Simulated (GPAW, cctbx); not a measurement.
# black P: deformation density and structure factors from DFT

Aim: compute the bonding part of the density of black P, find which reflections carry it, and see how it biases an ordinary refinement.

**Measured cell.** a = 3.314 Å, c = 4.375 Å at 300 K, by powder XRD in diamond anvil cell (“Anisotropic thermo-mechanical response of layered hexagonal boron nitride and black phosphorus: application as a simultaneous pressure and temperature sensor”, 2023, arxiv:2307.07533).

The start was typed in with rough parameters and relaxed. All numbers below are calculated, apart from the measured values cited.

### 1. Relax the structure

The density hangs on the geometry, so cell and atoms are relaxed first, with the symmetry held. The cutoff is set higher than for the density because stress converges slowly with plane waves.

Settings: GPAW 26.7.0, PBE, 570 eV, 6×4×6 k-points (along the axes of the calculation cell), Fermi–Dirac width 0.05 eV, BFGS to 0.03 eV/Å.

```text
cell
1.0
     3.310000000    0.000000000    0.000000000
     0.000000000    0.000000000   -4.500000000
    -1.655000000    5.450000000    0.000000000
P
4
Direct
0.102000000 0.919000000 0.204000000
0.398000000 0.419000000 0.796000000
0.602000000 0.581000000 0.204000000
0.898000000 0.081000000 0.796000000
```

```console
$ OMP_NUM_THREADS=1 mpirun -n 8 gpaw python run.py > gpaw.log
```

```text
BFGS:    0      -21.265155        0.549182
BFGS:    1      -21.284707        0.437924
BFGS:    2      -21.314906        0.138168
BFGS:    3      -21.315601        0.118358
...
BFGS:   12      -21.322261        0.072631
BFGS:   13      -21.322990        0.047827
BFGS:   14      -21.323184        0.025472
cell  3.3281 4.5205 5.8532  90.00 106.52 90.00
volume 84.427 A^3, largest force 0.012 eV/A, largest stress 0.19 GPa
```

After 14 steps the volume has changed by +4.0 % and the energy by -0.058 eV; the largest stress left is 0.19 GPa. It took 56 s on 8 cores of Arm Neoverse V2 (shared host), peak memory 1.8 GiB.

Relaxed structure: Cmce (no. 64), a = 3.3281 Å, b = 11.2234 Å, c = 4.5205 Å, α = 90.00°, β = 90.00°, γ = 90.00°.

| atom | mult. | x | y | z |
| --- | --- | --- | --- | --- |
| P1 | 8 | 1/2 | 0.5949 | 0.0849 |

The relaxed a is +0.4 % from the measured value and c +3.3 %; the calculation has no thermal expansion or zero-point motion.

### 2. Density and charge transfer

X-rays see the whole electron density, so the PAW density is rebuilt with its core regions. Subtracting spherical free atoms from the same code cancels the cores and leaves the deformation density Δρ, the part due to bonding.

Settings: PBE, 450 eV, 6×4×6 k-points (along the axes of the calculation cell), Fermi–Dirac width 0.05 eV; primitive cell of 4 atoms.

```console
$ OMP_NUM_THREADS=1 mpirun -n 8 gpaw python run.py > gpaw.log
```

```text
|iter:   1|       0s |  -21.385670 | +0.17 |       |
|iter:   2|       1s |  -21.411419 | -1.77 | -1.00 |
|iter:   3|       1s |  -21.327447 | -2.45 | -1.03 |
...
|iter:   7|       3s |  -21.319596c| -6.02 | -2.95 |
|iter:   8|       4s |  -21.319597c| -7.39 | -3.77 |
|iter:   9|       4s |  -21.319597c| -7.49c| -4.44c|
```

```text
gpts.py:43: UserWarning: Initial realspace grid (18,24,30) inconsistent with symmetries.
gpts.py:43: UserWarning: Initial realspace grid (18,24,30) inconsistent with symmetries.
gpts.py:43: UserWarning: Initial realspace grid (18,24,30) inconsistent with symmetries.
gpts.py:43: UserWarning: Initial realspace grid (18,24,30) inconsistent with symmetries.
gpts.py:43: UserWarning: Initial realspace grid (18,24,30) inconsistent with symmetries.
gpts.py:43: UserWarning: Initial realspace grid (18,24,30) inconsistent with symmetries.
gpts.py:43: UserWarning: Initial realspace grid (18,24,30) inconsistent with symmetries.
gpts.py:43: UserWarning: Initial realspace grid (18,24,30) inconsistent with symmetries.
gpts.py:70: UserWarning: Using symmetrized grid: (30,24,30).
gpts.py:70: UserWarning: Using symmetrized grid: (30,24,30).
gpts.py:70: UserWarning: Using symmetrized grid: (30,24,30).
gpts.py:70: UserWarning: Using symmetrized grid: (30,24,30).
gpts.py:70: UserWarning: Using symmetrized grid: (30,24,30).
gpts.py:70: UserWarning: Using symmetrized grid: (30,24,30).
gpts.py:70: UserWarning: Using symmetrized grid: (30,24,30).
gpts.py:70: UserWarning: Using symmetrized grid: (30,24,30).
grid (60, 48, 60)  electrons 60.000  moved by bonding 0.938 e
deformation density beyond 0.5 A of the nuclei: max 0.195, min -0.115 e/A^3
atom        x       y       z   Voronoi charge  moment
P 1    0.0949  0.9151  0.1898      0.000       0.00
P 2    0.4051  0.4151  0.8102      0.000       0.00
P 3    0.5949  0.5849  0.1898      0.000       0.00
P 4    0.9051  0.0849  0.8102      0.000       0.00
mean inner potential of superposed free atoms 12.474 V
total magnetic moment 0.000 muB
```

Deformation density in a plane through the shortest contact of the P atom at the origin, in 0.01 e/Å³ (clipped at ±99); x from -1.6 to 3.8 Å, y from 2.4 down to -2.4 Å:

```text
 12  17   5   .   .  -2  -2  -2  -1  -1   0   0   0  -4  -4  -2
 13  15   0   .   .  -6  -6  -3  -2  -1  -1  -1  -1  -2  -3  -2
  3   4  -4  -4   5   3  -1  -2  -2  -2  -2  -1  -1  -1  -2  -2
 -1   0   1  10  18  13   3  -1  -2  -3  -3  -2  -1  -1  -1  -2
 -2  -2   1   8  13   5  -1   1   1  -3  -5  -1   2   0  -1  -1
 -2  -3  -4  -4   .  -5  -6   8  10   0  -5   .   2   0  -1  -1
 -2  -3  -4  -5   .   .   3  17  17   3   .   .  -5  -4  -3  -2
 -1  -1   0   2   .  -5   0  10   8  -6  -5   .  -4  -4  -3  -2
 -1  -1   0   2  -1  -5  -3   1   1  -1   5  13   8   1  -2  -2
 -2  -1  -1  -1  -2  -3  -3  -2  -1   3  13  18  10   1   0  -1
 -2  -2  -1  -1  -1  -2  -2  -2  -2  -1   3   5  -4  -4   4   3
 -2  -3  -2  -1  -1  -1  -1  -2  -3  -6  -6   .   .   0  15  13
 -2  -4  -4   0   0   0  -1  -1  -2  -2  -1   .   .   5  17  12
```

Atoms in or within 0.15 Å of the plane: P (0.0, 0.0), P (2.5, -2.2), P (-0.2, 2.2), P (2.2, 0.0) Å. Dots mark points within about 0.45 Å of a nucleus; large values next to them are atomic features.

Along the shortest contact from the P atom at the map's origin, P–P at 2.24 Å, Δρ is +0.19 e/Å³ at the midpoint: a bond charge, the mark of covalency. Point values carry grid noise of about 0.01 e/Å³. The run needed 9 iterations, 7.3 s.

### 3. Structure factors

The Fourier components of Δρ, added to those of the free atoms, give the static X-ray structure factors; the Mott–Bethe relation turns them into the Fourier components V of the potential that fast electrons feel.

```text
static structure factors of the conventional cell: F in electrons, V (Mott-Bethe) in volts
   h  k  l      d  |F| table  |F| free   |F| DFT   change   |V| free  |V| DFT  change %
   0  2  0  5.6117    39.771    39.782    39.829    0.047     3.875    3.835     -1.0
   0  2  1  3.5204    44.831    44.902    45.160    0.258     3.967    3.880     -2.2
   0  4  0  2.8058    63.166    63.301    63.595    0.294     5.122    5.060     -1.2
   1  1  1  2.6068    59.963    60.092    60.685    0.592     4.687    4.578     -2.3
   0  4  1  2.3840    28.225    28.284    28.811    0.528     2.097    2.015     -3.9
   0  0  2  2.2603    38.145    38.220    38.242    0.022     2.739    2.736     -0.1
   1  3  1  2.1787    14.465    14.491    14.628    0.137     1.013    0.995     -1.7
   0  2  2  2.0966    13.613    13.636    13.300   -0.337     0.927    0.967      4.3
   0  6  0  1.8706    65.672    65.748    65.243   -0.505     4.086    4.134      1.2
   1  1  2  1.8444    35.397    35.436    35.163   -0.274     2.176    2.201      1.2
   0  4  2  1.7602    24.765    24.785    24.488   -0.296     1.461    1.486      1.7
   0  6  1  1.7284    15.013    15.024    15.240    0.216     0.871    0.854     -2.0
   1  5  1  1.7208    59.320    59.360    58.990   -0.370     3.429    3.458      0.9
   1  3  2  1.6725    58.898    58.925    58.520   -0.405     3.315    3.346      0.9
```

The largest X-ray change is +0.59 e on 111, 1.0 % of |F|. For electrons V goes as (Z − F)/g², so a change of F counts against Z − F, which is small at low angle and wherever the atoms' terms cancel: |V| of 022 moves by +4.3 % (0.93 to 0.97 V) against -2.5 % in |F|. The last three rows still change by up to 0.41 e; the table stops while the angles are still low. The tabulated Hartree–Fock atoms differ from the free DFT atoms by up to 0.14 e, so the choice of reference atom matters too.

### 4. Which functional?

The same geometry is run with other functionals, to see whether the bonding signal is larger than the spread between approximations. Free atoms are LDA for LDA and PBE otherwise; meta-GGAs and hybrids keep PBE cores. Any other changed setting is in the row's label.

| run | ΔF 111 (e) | ΔF 041 (e) | ΔF 060 (e) | moved (e) | time |
| --- | --- | --- | --- | --- | --- |
| PBE | +0.592 | +0.528 | -0.505 | 0.938 | 7.3 s |
| LDA | +0.549 | +0.526 | -0.439 | 0.895 | 6.5 s |
| RPBE | +0.600 | +0.513 | -0.579 | 0.981 | 7.5 s |
| r2SCAN | +0.588 | +0.549 | -0.603 | 1.008 | 16 s |
| PBE 300 eV | +0.592 | +0.527 | -0.508 | 0.937 | 4.7 s |
| PBE 650 eV | +0.592 | +0.528 | -0.507 | 0.938 | 10 s |
| PBE 3×2×3 | +0.605 | +0.528 | -0.534 | 0.957 | 4.5 s |
| PBE 150 eV (unsound) | +0.587 | +0.512 | -0.524 | 0.942 | 3.6 s |

At the base's settings ΔF(111) spans +0.549 to +0.600 e, a spread of 9 % of the PBE value; over the three listed reflections the spread is at most 32 %, so the sign holds and the size hangs on the functional. The run marked unsound (cutoff far too low) misses ΔF(111) by 0.005 e. Times are from shared hosts.

### 5. What a spherical-atom refinement makes of it

Routine crystallography fits spherical atoms. To see the bias, intensities are simulated from tabulated atoms plus the DFT change ΔF, so that bonding alone can misfit (5262 reflections of the full sphere, merged to the counts below, to 0.4 Å, 0.5 % proportional noise plus counting noise, assumed isotropic U as listed, Δρ smeared by the mean U) and refined with cctbx over different ranges.

```
                   range  data      R1  GooF  U P1 (true 0.0092)  largest shift (Å)  Δρ max, min (e/Å³)
                all data   756  0.0067  1.43              0.0092             0.0004         0.23, -0.14
low resolution, d > 0.84    88  0.0069  3.30              0.0091             0.0006         0.18, -0.09
    high order, d < 0.75   631  0.0072  0.93              0.0092             0.0003         0.09, -0.10
```

With all data GooF is 1.43, so the misfit of spherical atoms stands above the noise; the top residual peak lies 1.12 Å from P and 1.12 Å from P, between them. No U is off by more than 3 s.u. at low resolution.

### 6. Answer

Bonding moves 0.94 e in the primitive cell of black P and changes the structure factors of the conventional cell in the table above by at most 0.59 e (111, 1.0 %), and among reflections above 2 % of the strongest by up to 2.5 % (022). The shortest bond, P–P, has Δρ = +0.19 e/Å³ at its midpoint, a covalent bond charge. At the base's settings ΔF(111) spans +0.549 to +0.600 e, a spread of 9 % of the PBE value; over the three listed reflections the spread is at most 32 %, so the sign holds and the size hangs on the functional. With all data GooF is 1.43, so the misfit of spherical atoms stands above the noise. Limits: static density, frozen cores, no spin–orbit coupling.

[Outputs are excerpts: Python notices, other lines and further rows are left out; steps that failed or that the build refused (PBEsol, TPSS) are not shown.]

[Logs are printed without paths, hosts, clocks, repeated set-up lines and the standing remarks that a program may print on its own settings, such as how far it seeks lower states.]
